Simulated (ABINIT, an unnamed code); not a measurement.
# K2H4Pt (I4/mmm): one GW calculation in two programs, part 2 of 3

At matched settings, how closely do two programs agree for K2H4Pt (I4/mmm)?

ABINIT 10.8.3 and the unnamed code; PBEsol and many-body steps on it, plane waves. Known limits of the many-body steps: not at the basis limit; no spin polarisation; d states lean on the start; no spin-orbit coupling; coarse k mesh.

So far. Step 3 (Screening, 2×2×2 mesh, 104 bands, screening to 114.3 eV): Local fields lower ε∞ by 23 %. On a Γ-centred mesh this coarse the value itself is usually too large, while a short band sum pulls it down. Step 4 (ABINIT, norm-conserving, Godby-Needs plasmon pole): The gap on the mesh goes from 2.61 eV to 4.16 eV, a correction of +1.56 eV.

## 6. ABINIT, norm-conserving, contour deformation

This step: G0W0 on PBEsol, plane waves, norm-conserving pseudopotentials.

The input, run.abi:

```
acell 3*1.0 Angstrom
rprim 
  -2.874560180000 2.874560180000 3.861188830000
  2.874560180000 -2.874560180000 3.861188830000
  2.874560180000 2.874560180000 -3.861188830000
ntypat 3
znucl 19 1 78
natom 7
typat 1 1 2 2 2 2 3
xred 
  0.250000000000 0.750000000000 0.500000000000
  0.750000000000 0.250000000000 0.500000000000
  0.202788050000 0.797211950000 0.000000000000
  0.202788050000 0.202788050000 0.405576100000
  0.797211950000 0.202788050000 0.000000000000
  0.797211950000 0.797211950000 0.594423900000
  0.000000000000 0.000000000000 0.000000000000
pp_dirpath "pseudos"
pseudos "K.upf, H.upf, Pt.upf"
ecut 38
ngkpt 2 2 2
nshiftk 1
shiftk 0 0 0
kptopt 1
chksymbreak 0
istwfk *1
occopt 1
irdwfk 1
optdriver 4
nband 104
gwcalctyp 2
ecutsigx 38
symsigma 1
nkptgw 3
kptgw 
  0.5000000000 0.5000000000 0.0000000000
  0.5000000000 0.5000000000 0.5000000000
  0.0000000000 0.0000000000 0.0000000000
bdgw 
  19 22
  18 22
  18 22
ecuteps 4.2
irdscr 1
indata_prefix "in"
outdata_prefix "out"
tmpdata_prefix "tmp"
```

Launch:

```
OMP_NUM_THREADS=1 mpirun -n 4 abinit run.abi > log
```

Numbers of over 12 decimals in the logs are rounded to 6 here.

Output:

```text
.Version 10.8.3 of ABINIT. v10.8.2 released Aug 2026.

 Symmetries : space group I4/m m m (#139); Bravais tI (body-center tetrag.)
[... echo of the input left out ...]
== DATASET  1 ==================================================================
-   mpi_nproc: 4, omp_nthreads: 1 (-1 if OMP is not activated)

--- !DatasetInfo
iteration_state: {dtset: 1, }
dimensions: {natom: 7, nkpt: 4, mband: 104, nsppol: 1, nspinor: 1, nspden: 1, mpw: 9692, }
cutoff_energies: {ecut:  38.0, pawecutdg:  -1.0, }
electrons: {nelect:   4.00000000E+01, charge:   0.00000000E+00, occopt:   1.00000000E+00, tsmear:   1.00000000E-02, }

 SIGMA: Calculation of the GW corrections

 Based on a program developped by R.W. Godby, V. Olevano, G. Onida, and L. Reining.
 Incorporated in ABINIT by V. Olevano, G.-M. Rignanese, and M. Torrent.
.Using double precision arithmetic ; gwpc =  8

[... cell and pseudopotentials left out ...]
--------------------------------------------------------------------------------

 ==== K-mesh for the wavefunctions ====
 Number of points in the irreducible wedge :     4
[... list of points left out ...]
 Together with 16 symmetry operations and time-reversal symmetry
 yields     8 points in the full Brillouin Zone.

 ==== Q-mesh for screening function ====
 Number of points in the irreducible wedge :     4
[... list of points left out ...]
 Together with 16 symmetry operations and time-reversal symmetry
 yields     8 points in the full Brillouin Zone.

 vcoul_init : cutoff-mode = AUXILIARY_FUNCTION
 q-points for optical limit:   1
     1)      0.000010    0.000020    0.000030
 setmesh: FFT mesh size selected  =    72x   72x   72
          total number of points  =       373248

 Number of electrons calculated from density =   40.0000; Expected =   40.0000
[...]
number of plane-waves for wavefunctions          9657
 number of bands                                   104
 number of q-points in IBZ                           4
 number of frequencies                              24
 number of real frequencies                         16
 number of imag frequencies                          8

 matrix elements of self-energy operator (all in [eV])

 Perturbative Calculation

--- !SelfEnergy_ee
iteration_state: {dtset: 1, }
kpoint     : [   0.500,    0.500,    0.000, ]
spin       : 1
KS_gap     :    3.641
QP_gap     :    5.359
Delta_QP_KS:    1.719
data: !SigmaeeData |
     Band     E0 <VxcDFT>   SigX SigC(E0)      Z dSigC/dE  Sig(E)    E-E0       E
       19   0.814 -19.621 -23.952   3.926   0.745  -0.343 -19.923  -0.302   0.513
       19   0.000   0.000   0.000  -0.000   0.000   0.000  -0.000  -0.000  -0.000
       20   1.111 -17.314 -20.766   2.871   0.757  -0.320 -17.754  -0.440   0.671
[...]
--- !SelfEnergy_ee
iteration_state: {dtset: 1, }
kpoint     : [   0.500,    0.500,    0.500, ]
spin       : 1
KS_gap     :    2.625
QP_gap     :    4.123
Delta_QP_KS:    1.498
data: !SigmaeeData |
     Band     E0 <VxcDFT>   SigX SigC(E0)      Z dSigC/dE  Sig(E)    E-E0       E
[...]
--- !SelfEnergy_ee
iteration_state: {dtset: 1, }
kpoint     : [   0.000,    0.000,    0.000, ]
spin       : 1
KS_gap     :    4.989
QP_gap     :    6.858
Delta_QP_KS:    1.869
data: !SigmaeeData |
     Band     E0 <VxcDFT>   SigX SigC(E0)      Z dSigC/dE  Sig(E)    E-E0       E
[...]
22   6.309  -7.737  -3.708  -2.763   0.830  -0.205  -6.686   1.050   7.359
       22   0.000   0.000   0.000  -0.002   0.000   0.000  -0.002  -0.002  -0.002

== END DATASET(S) ==============================================================
================================================================================

 -outvars: echo values of variables after computation  --------
           etotal      0.0000000000E+00
            nband         104
             nkpt           4
          spgroup         139
 [... the other variables as echoed above ...]

 Calculation completed.
```

On 4 MPI ranks of Intel Xeon Platinum 8488C (Sapphire Rapids), shared host.

Numbers from this step:

| Property | Result |
| --- | --- |
| G0W0 gap on the points computed | 4.104 eV |
| starting gap on the mesh | 2.606 eV |
| k of the valence top | 0.5, 0.5, 0 |
| k of the conduction bottom | 0.5, 0.5, 0.5 |
| Z at the valence top | 0.757 |
| Z at the conduction bottom | 0.834 |
| least direct G0W0 gap on the computed points | 4.123 eV |

Against G0W0 in ABINIT (2×2×2 mesh, 104 bands, screening to 114.3 eV, Godby-Needs plasmon pole), the gap moves by −0.060 eV.

## 7. The unnamed code, norm-conserving, Godby-Needs plasmon pole

This step: unnamed code; G0W0 on PBEsol, plane waves, norm-conserving pseudopotentials.

G0W0 replaces the xc potential by the self-energy, built once from these orbitals. Only a window of levels is corrected, while the sums run over the empty bands that the input names.

The input, input.yaml:

```yaml
crystal:
  lattice:
    - [-2.87456018, 2.87456018, 3.86118883]
    - [2.87456018, -2.87456018, 3.86118883]
    - [2.87456018, 2.87456018, -3.86118883]
  atoms:
    - { symbol: K, position: [0.25, 0.75, 0.5] }
    - { symbol: K, position: [0.75, 0.25, 0.5] }
    - { symbol: H, position: [0.20278805, 0.79721195, 0.0] }
    - { symbol: H, position: [0.20278805, 0.20278805, 0.4055761] }
    - { symbol: H, position: [0.79721195, 0.20278805, 0.0] }
    - { symbol: H, position: [0.79721195, 0.79721195, 0.5944239] }
    - { symbol: Pt, position: [0.0, 0.0, 0.0] }
kpoints:
  mp_grid: { grid: [2, 2, 2] }
hamiltonian:
  xc: pbesol
  pseudopotentials: { kind: nc, accuracy: standard }
scf:
  occupations: { method: fixed }
gw:
  n_empty_bands: 84
  ecut_chi: 114.29
  qp_bands: [v2, c2]
  qp_kpoints: [[0.5, 0.5, 0.0], [0.5, 0.5, 0.5], [0.0, 0.0, 0.0]]
  screening: { model: godby_needs }
  pair_densities: pseudo
  plasmon_pole_fit_frequency: 20.7886
basis:
  ecutwfc: 1034.03
```

Launch:

```
dft run input.yaml --threads 4 --pin off --max-ram 7372MiB --backend cpu --events-out ev --progress --plain --runs-dir out
```

Output:

```text
Warning: basis.ecutwfc = 1034.03 eV is below the records' recommended 1142.878222 eV, and the density's cutoff is lower with it unless basis.ecutrho_ratio is high enough to keep the records' density cutoff: compare with a run at a higher cutoff
Engine: dft, x86_64-unknown-linux-gnu
Pseudopotentials: kind: nc
Pseudopotential: K, nc, valence charge 9, recommended cutoff 1006.821291 eV (normal), K.nc.paw (PseudoDojo's, or run here from an input of PseudoDojo's; its table is named by hamiltonian.pseudopotentials.accuracy)
Pseudopotential: H, nc, valence charge 1, recommended cutoff 979.609905 eV (normal), H.nc.paw (PseudoDojo's, or run here from an input of PseudoDojo's; its table is named by hamiltonian.pseudopotentials.accuracy)
Pseudopotential: Pt, nc, valence charge 18, recommended cutoff 1142.878222 eV (normal), Pt.nc.paw (PseudoDojo's, or run here from an input of PseudoDojo's; its table is named by hamiltonian.pseudopotentials.accuracy)
Functional definition: PBEsol
  exchange = pbesol_x
  correlation = pbesol_c
Crystal: 7 atoms, lattice volume = 127.621 Å³
Basis set: ecut = 1034.03 eV, 9657 PW (Γ)
Bands: 27, of which v1, the nominal top of the filled ones, is band 20 counted from 1 (19 counted from 0)
Symmetry: 16 space group operations
Space group: I4/mmm (ITA 139), of the structure as read, at distance tolerance 5.0e-5 Å
k-points: 4 of 8
Non-local potential: K, projectors of the file, l = 0: 2, l = 1: 2, l = 2: 2
Non-local potential: H, projectors of the file, l = 0: 2, l = 1: 1
Non-local potential: Pt, projectors of the file, l = 0: 2, l = 1: 2, l = 2: 2, l = 3: 2
Initial density: superposition of atomic densities (chi_scale 0.1, normalization cell, long waves kept (reshape's long-wave potential 0.00 eV rms))
Initial wavefunctions: pseudopotential atomic-orbital guess
Functional: x = pbesol(κ = 0.804, μ = 0.123457), c = pbesol(β = 0.046)
SCF iter   1: F=—  HF=-5258.079005 eV  |F-HF|=—  |Δ(HF+E_count)|=         —  Δρ=1.48e-1  dr2=4.38e1  ethr=3.10e-3  ⟨swp⟩=7.5  Hψ=508  notcnv=0  defer=19
preconditioner: auto → Resta (q_TF=auto, 2.249 Å⁻¹)  ε∞=3.1  [insulator: Δε(μ)=1.164 eV  Ē_g=12.095 eV  n_scr=26 (ndim 8)  ℏωp=17.4 eV  f_vac=0.018  ε∞_Penn≈3.1]
SCF iter   2: F=—  HF=-5252.870749 eV  |F-HF|=—  |Δ(HF+E_count)|=    5.21e0  Δρ=6.60e-2  dr2=9.01e0  ethr=3.10e-3  ⟨swp⟩=5.8  Hψ=380  notcnv=0  defer=19
SCF iter   3: F=—  HF=-5250.710828 eV  |F-HF|=—  |Δ(HF+E_count)|=    2.16e0  Δρ=2.09e-2  dr2=8.73e-1  ethr=3.10e-3  ⟨swp⟩=3.5  Hψ=239  notcnv=0  defer=19
SCF iter   4: F=—  HF=-5250.587544 eV  |F-HF|=—  |Δ(HF+E_count)|=   1.23e-1  Δρ=1.43e-2  dr2=4.78e-1  ethr=2.18e-3  ⟨swp⟩=3.2  Hψ=188  notcnv=0  defer=20
SCF iter   5: F=—  HF=-5250.506711 eV  |F-HF|=—  |Δ(HF+E_count)|=   8.08e-2  Δρ=5.49e-3  dr2=7.64e-2  ethr=1.20e-3  ⟨swp⟩=2.0  Hψ=139  notcnv=0  defer=19
SCF iter   6: F=—  HF=-5250.494435 eV  |F-HF|=—  |Δ(HF+E_count)|=   1.23e-2  Δρ=1.31e-3  dr2=3.81e-3  ethr=1.91e-4  ⟨swp⟩=3.2  Hψ=151  notcnv=0  defer=20
SCF iter   7: F=—  HF=-5250.494370 eV  |F-HF|=—  |Δ(HF+E_count)|=   6.42e-5  Δρ=2.83e-4  dr2=1.05e-4  ethr=9.53e-6  ⟨swp⟩=3.5  Hψ=195  notcnv=0  defer=20
SCF iter   8: F=—  HF=-5250.494428 eV  |F-HF|=—  |Δ(HF+E_count)|=   5.75e-5  Δρ=6.27e-5  dr2=3.89e-6  ethr=2.63e-7  ⟨swp⟩=3.0  Hψ=202  notcnv=0  defer=20
SCF iter   9: F=—  HF=-5250.494440 eV  |F-HF|=—  |Δ(HF+E_count)|=   1.17e-5  Δρ=2.53e-5  dr2=1.26e-6  ethr=9.73e-9  ⟨swp⟩=2.8  Hψ=185  notcnv=0  defer=19
SCF iter  10: F=-5250.494440 eV  HF=-5250.494440 eV  |F-HF|=2.34e-8  |Δ(HF+E_count)|=   6.53e-8  Δρ=2.93e-6  dr2=1.50e-8  ethr=2.50e-10  ⟨swp⟩=17.2  Hψ=932  notcnv=0
SCF 1 converged in 10 iterations: F = -5250.494440 eV  dr2 = 1.50e-8
NSCF: frozen V_eff on 4 k-points
G₀W₀ screening: q 1/4
[... further progress lines ...]
NSCF: frozen V_eff on 1 k-points
NSCF: frozen V_eff on 1 k-points
[...]
SCF converged after 10 iterations
Free energy (F): -5250.494440 eV
Harris-Foulkes:  -5250.494440 eV  (|F-HF|=2.34e-8)
Internal energy: -5250.494440 eV  (E = F + TS)
E sigma→0 (E₀):  -5250.494440 eV
Fermi energy:    2.515776 eV
--- Per-component energies (eV) ---
  E_band       = -671.960649
  E_kinetic    = 1630.547568
  E_local      = -5368.510928  (includes V_loc(G=0)·N_el)
  E_nonlocal   = 438.203295
  E_hartree    = 1730.019883
  E_xc         = -1025.355047
  E_vxc        = -832.234529  (∫ρ·V_xc dr)
  E_ewald      = -2655.399211
  E_smearing   = -0.000000  (= −TS)
  E_closure    = 0.000000  (closes the sum)
  Σ components = -5250.494440   (vs F -5250.494440, Δ=0.00e0)
--- Band table (eV) ---
  k-point 0: bands = [... 16 lower, 1.7957, 2.1971, 2.1971, 2.2015, 7.1923, 7.7204, 7.9697, 9.2797, ... 3 higher]
  k-point 1: bands = [... 16 lower, 1.9787, 2.0596, 2.2211, 2.5158, 6.1622, 7.2023, 8.9388, 9.3567, ... 3 higher]
  k-point 2: bands = [... 16 lower, 2.0159, 2.1348, 2.2038, 2.4669, 6.5520, 7.6093, 8.8051, 9.1182, ... 3 higher]
  k-point 3: bands = [... 16 lower, 1.9114, 2.2252, 2.2252, 2.4968, 5.1248, 6.6811, 8.5478, 9.3347, ... 3 higher]
--- G₀W₀: ω_p = 20.7886 eV, 8 q-points, 84 empty bands' worth ---
  eigenvalues of the whole cell's RPA ε∞ on this k-mesh (on a slab, of 1 + 4πα/V) = 2.4858, 2.8567, 2.8567; static W/v taken at q = 0 is 0.366678
  GN-PPA: 323348/1017949 pairs with Re ω̃² < 0 across q-mesh
    ik  band        ε_KS         Σx   Σc(E_QP)       V_xc       Z   E_QP_lin       E_QP  E_QP is
     0    19      2.1971   -24.5693     4.3109   -19.5107  0.7814     1.4426     1.4494  root
     0    20      2.2015   -21.3368     3.3802   -17.0688  0.7889     1.3021     1.3138  root
     0    21      7.1923    -4.1637    -2.9757    -8.4358  0.8417     8.5041     8.4887  root
     0    22      7.7204    -3.7088    -3.1269    -7.7357  0.8482     8.6176     8.6204  root
     1    19      2.2211   -24.6847     4.3323   -19.6246  0.7809     1.4869     1.4934  root
     1    20      2.5158   -21.4955     3.2988   -17.3148  0.7908     1.6251     1.6339  root
     1    21      6.1622    -6.6685    -2.5664   -10.3387  0.8424     7.2730     7.2659  root
     1    22      7.2023    -4.4682    -2.8890    -8.4102  0.8561     8.2696     8.2553  root
     3    19      2.2252   -24.7046     4.3361   -19.6416  0.7811     1.4920     1.4983  root
     3    20      2.4968   -20.9717     3.1826   -16.9051  0.7916     1.6036     1.6128  root
     3    21      5.1248    -3.8521    -2.7489    -7.4750  0.8481     6.0031     5.9988  root
     3    22      6.6811    -4.4858    -2.7312    -8.0708  0.8482     7.5419     7.5349  root
```

Wall time 4.7 s (4 threads); peak memory 0.84 GiB; 17 s of CPU time.

In the SCF lines HF is the Harris–Foulkes energy and dr2 the Hartree energy of the density residual, in eV; the loop may stop once dr2 is under the threshold and the program's other checks hold. Hψ counts applications of the Hamiltonian.

This step gave:

| Item | Value |
| --- | --- |
| G0W0 gap on the points computed | 4.365 eV |
| starting gap on the mesh | 2.609 eV |
| Z at the valence top | 0.7908 |
| Z at the conduction bottom | 0.8481 |
| k of the valence top | 0, 0, -0.5 |
| k of the conduction bottom | -0.5, -0.5, -0.5 |
| gap by the linearised equation | 4.378 eV |

Against G0W0 in ABINIT (2×2×2 mesh, 104 bands, screening to 114.3 eV, Godby-Needs plasmon pole), the gap moves by +0.201 eV.

(Continued in part 3 of 3.)

[Paths, hosts, dates, memory and timing lines, banners, echoed tables and standing remarks are left out of the program output.]

[Logs are printed without paths, hosts, clocks, repeated set-up lines and the standing remarks that a program may print on its own settings, such as how far it seeks lower states.]

[Runs of the session that timed out or met a known fault of the program may be left out.]

[Hosts, paths, dates, database ids (printed as entryN), source tags and the programs' standing remarks are cut or masked in the printed files.]

[G0W0 gaps are taken among the corrected bands and points alone; a level outside them can change the order at an edge.]

[Where the unnamed code stands beside ABINIT at settings called matched, ABINIT's density can come from a denser mesh and the files from another edition; pairs whose starting gaps differed by over 0.03 eV were left out, so agreement reads better than it is.]
